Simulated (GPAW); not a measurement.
## Cost against accuracy in the optics of C

Aim: to see which settings the spectrum of C depends on, and what each costs.

Calculated with GPAW 26.7.0; DFT, PBE, plane-wave PAW (GPAW data sets), scalar-relativistic, RPA, optical limit.

Report form: the programs' logs are mostly left out.

### 1. Set-up

It takes space group Fd-3m (No. 227, cubic). Conventional cell: a = 3.567 Å, b = 3.567 Å, c = 3.567 Å, α = 90.00°, β = 90.00°, γ = 90.00°. C has 4 C at 1.54 Å nearest.

### 2. Ground state

The self-consistent density comes first; it also tells whether there is a gap, which decides the occupations and the need for a Drude term.

This step: DFT, PBE, plane-wave PAW (GPAW data sets), scalar-relativistic, ground state (GPAW 26.7.0).

Contents of gs.py:

```python
from ase import Atoms
from ase.dft.bandgap import bandgap
from gpaw import GPAW, PW, FermiDirac

atoms = Atoms(['C', 'C'],
              cell=[[0.000000000000, 1.783370000000, 1.783370000000],
                    [1.783370000000, 0.000000000000, 1.783370000000],
                    [1.783370000000, 1.783370000000, 0.000000000000]],
              scaled_positions=[[0.750000000000, 0.750000000000, 0.750000000000],
                                [0.500000000000, 0.500000000000, 0.500000000000]],
              pbc=[True, True, True])
atoms.calc = GPAW(mode=PW(500), xc='PBE', kpts={'size': (11, 11, 11), 'gamma': True},
                  occupations=FermiDirac(0.05), maxiter=150, txt='gs.txt')
print('energy (eV)', atoms.get_potential_energy())
print('Fermi level (eV)', atoms.calc.get_fermi_level())
print('valence electrons', atoms.calc.get_number_of_electrons())
print('gap (eV)', bandgap(atoms.calc, output=None)[0])
print('direct gap (eV)', bandgap(atoms.calc, direct=True, output=None)[0])
atoms.calc.write('gs.gpw')
```

The run is started by

```
$ OMP_NUM_THREADS=1 python gs.py
```

The job ended after 4.3 s (1 thread of Arm Neoverse V1, shared host; peak memory 0.12 GiB).

This step gave:

- energy: -18.17 eV
- Fermi energy: 13.85 eV
- gap on the k-mesh: 4.129 eV
- direct gap on the mesh: 5.597 eV
- electrons: 8

There is a gap, 4.13 eV on this mesh (points off the mesh can give less), so no carriers' term is needed.

### 3. Bands for the response

The response needs many more empty bands than the density does.

This step: DFT, PBE, plane-wave PAW (GPAW data sets), scalar-relativistic, bands at fixed density (GPAW 26.7.0).

Contents of nscf.py:

```python
from ase.dft.bandgap import bandgap
from gpaw import GPAW, FermiDirac

calc = GPAW('gs.gpw').fixed_density(kpts={'size': (17, 17, 17), 'gamma': True}, nbands=19, convergence={'bands': 13},
                                    occupations=FermiDirac(0.001), txt='nscf.txt')
print('gap (eV)', bandgap(calc, output=None)[0])
print('direct gap (eV)', bandgap(calc, direct=True, output=None)[0])
print('top band over the Fermi level (eV)', min(calc.get_eigenvalues(kpt=k)[12] for k in range(len(calc.get_ibz_k_points()))) - calc.get_fermi_level())
calc.write('full.gpw', mode='all')
```

The run is started by

```
$ OMP_NUM_THREADS=1 python nscf.py
```

Elapsed: 16 s, on 1 thread; peak memory 0.15 GiB.

Read-outs, printed or worked out from the files:

* gap on the k-mesh: 4.132 eV

### 4. Dielectric function, RPA

Local fields let the induced charge screen the field inside the cell, which as a rule lowers ε, most along directions where the density is uneven.

This step: DFT, PBE, plane-wave PAW (GPAW data sets), scalar-relativistic, RPA, optical limit (GPAW 26.7.0).

Contents of df.py:

```python
from gpaw.response.df import DielectricFunction

df = DielectricFunction('full.gpw', frequencies={'type': 'nonlinear', 'domega0': 0.03, 'omega2': 8},
                        ecut=60,
                        eta=0.2,
                        nbands=13,
                        txt='df.txt')
for direction in ['x']:
    df.get_dielectric_function(xc='RPA', direction=direction, filename=f'df_{direction}.csv')
```

The run is started by

```
$ OMP_NUM_THREADS=1 python df.py
```

Wall time 3.4 s (1 thread); peak memory 0.16 GiB.

Read-outs, printed or worked out from the files:

* electronic dielectric constant ε∞, mean over x, y and z (by symmetry where fewer were run): 5.776
* main peak of Im epsilon, first axis: 11.69 eV

The Im ε, E ∥ x has structure finer than the step of the table below, so its rows give means over 1 eV, whole bins alone (the curve runs from 0 to 21.9 eV). Peaks (eV: height): 11.1: 19.5, 11.7: 19.5, 13.6: 8.57.

Values under the direct gap are tails of Lorentzian lines. The Im ε, E ∥ x by photon energy; means over each step:

photon energy (eV), Im ε, E ∥ x and a bar:
```
        1        0.0 
        2        0.0 
        3        0.1 
        4        0.1 
        5        0.3 #
        6        1.6 ###
        7        2.9 ######
        8        3.8 #######
        9        5.1 ##########
       10        7.8 ###############
       11       15.6 ##############################
       12       13.3 ##########################
       13        6.8 #############
       14        6.5 ############
       15        3.8 #######
       16        3.7 #######
       17        2.7 #####
       18        1.7 ###
       19        1.6 ###
       20        1.1 ##
       21        0.9 ##
```

### 5. ALDA kernel

ALDA on top of RPA lets exchange and correlation respond too.

This step: DFT, PBE, plane-wave PAW (GPAW data sets), scalar-relativistic, linear-response TDDFT with the ALDA kernel, optical limit (GPAW 26.7.0).

Changes to df.py since step 4:

```diff
@@ -8,2 +8,2 @@
 for direction in ['x']:
-    df.get_dielectric_function(xc='RPA', direction=direction, filename=f'df_{direction}.csv')
+    df.get_dielectric_function(xc='ALDA', direction=direction, filename=f'df_{direction}.csv')
```

The run is started by

```
$ OMP_NUM_THREADS=1 python df.py
```

The job ended after 3.7 s (1 thread; peak memory 0.2 GiB).

Numbers from this step:

```
electronic dielectric constant ε∞, mean over x, y and z (by symmetry where fewer were run) : 5.826
main peak of Im epsilon, first axis                                                        : 11.07 eV
```

The Im ε has structure finer than the step of the table below, so its rows give means over 0.5 eV, whole bins alone (the curve runs from 0 to 21.9 eV). Peaks (eV: height): base run 11.10: 19.5, 11.71: 19.5, 13.60: 8.57; ALDA kernel 11.10: 19.8, 11.71: 19.6.

The runs together. Im ε against photon energy; means over each step:

```
photon energy (eV)  base run  ALDA kernel
               0.5   0.00867      0.00881
               1.0    0.0177       0.0180
               1.5    0.0274       0.0278
               2.0    0.0383       0.0389
               2.5    0.0510       0.0519
               3.0    0.0667       0.0678
               3.5    0.0871       0.0886
               4.0     0.116        0.118
               4.5     0.162        0.165
               5.0     0.260        0.266
               5.5     0.638        0.651
               6.0      1.73         1.76
               6.5      2.35         2.40
               7.0      2.83         2.90
               7.5      3.36         3.43
               8.0      3.75         3.84
               8.5      4.39         4.48
               9.0      5.08         5.20
               9.5      6.03         6.15
              10.0      7.44         7.60
              10.5      10.7         10.9
              11.0      17.3         17.6
              11.5      17.5         17.7
              12.0      13.5         13.4
              12.5      7.03         7.03
              13.0      6.48         6.51
              13.5      8.10         8.10
              14.0      6.25         6.24
              14.5      4.62         4.62
              15.0      3.70         3.71
              15.5      3.70         3.71
              16.0      3.73         3.73
              16.5      3.43         3.42
              17.0      2.63         2.61
              17.5      2.04         2.03
              18.0      1.62         1.61
              18.5      1.59         1.59
              19.0      1.73         1.72
              19.5      1.34         1.33
              20.0      1.08         1.08
              20.5     0.825        0.825
              21.0     0.806        0.813
              21.5      1.20         1.21
```

ε∞ goes from 5.78 to 5.83 and the main peak, at 11.7 eV before, now lies at 11.1 eV (another peak of like height takes the lead), at about the same cost with the bands' step included (this step alone took 3.7 s, against 3.4 s).

### 6. Summary of results

```json
{
  "electronic dielectric constant ε∞, mean over x, y and z (by symmetry where fewer were run) (RPA)": "5.78",
  "main peak of Im epsilon, first axis": "11.7 eV"
}
```

What this shows: ε∞ changes by under 1 % in “ALDA kernel”. On the mesh the gap is 4.13 eV and the least direct gap 5.60 eV, so on this mesh the band edges lie at different points. In the base spectrum excitons and phonon-assisted transitions are missing; PBE gaps are as a rule too small, which pulls the onset down and ε∞ up. The sum runs over mesh points, so small or evenly spaced maxima can still be ripples of the mesh.

[Machine, clock and banner lines and Python warnings are left out of the logs.]

[Logs are printed without paths, hosts, clocks, repeated set-up lines and the standing remarks that a program may print on its own settings, such as how far it seeks lower states.]

[Hosts, paths, dates, database ids (printed as entryN), source tags and the programs' standing remarks are cut or masked in the printed files.]
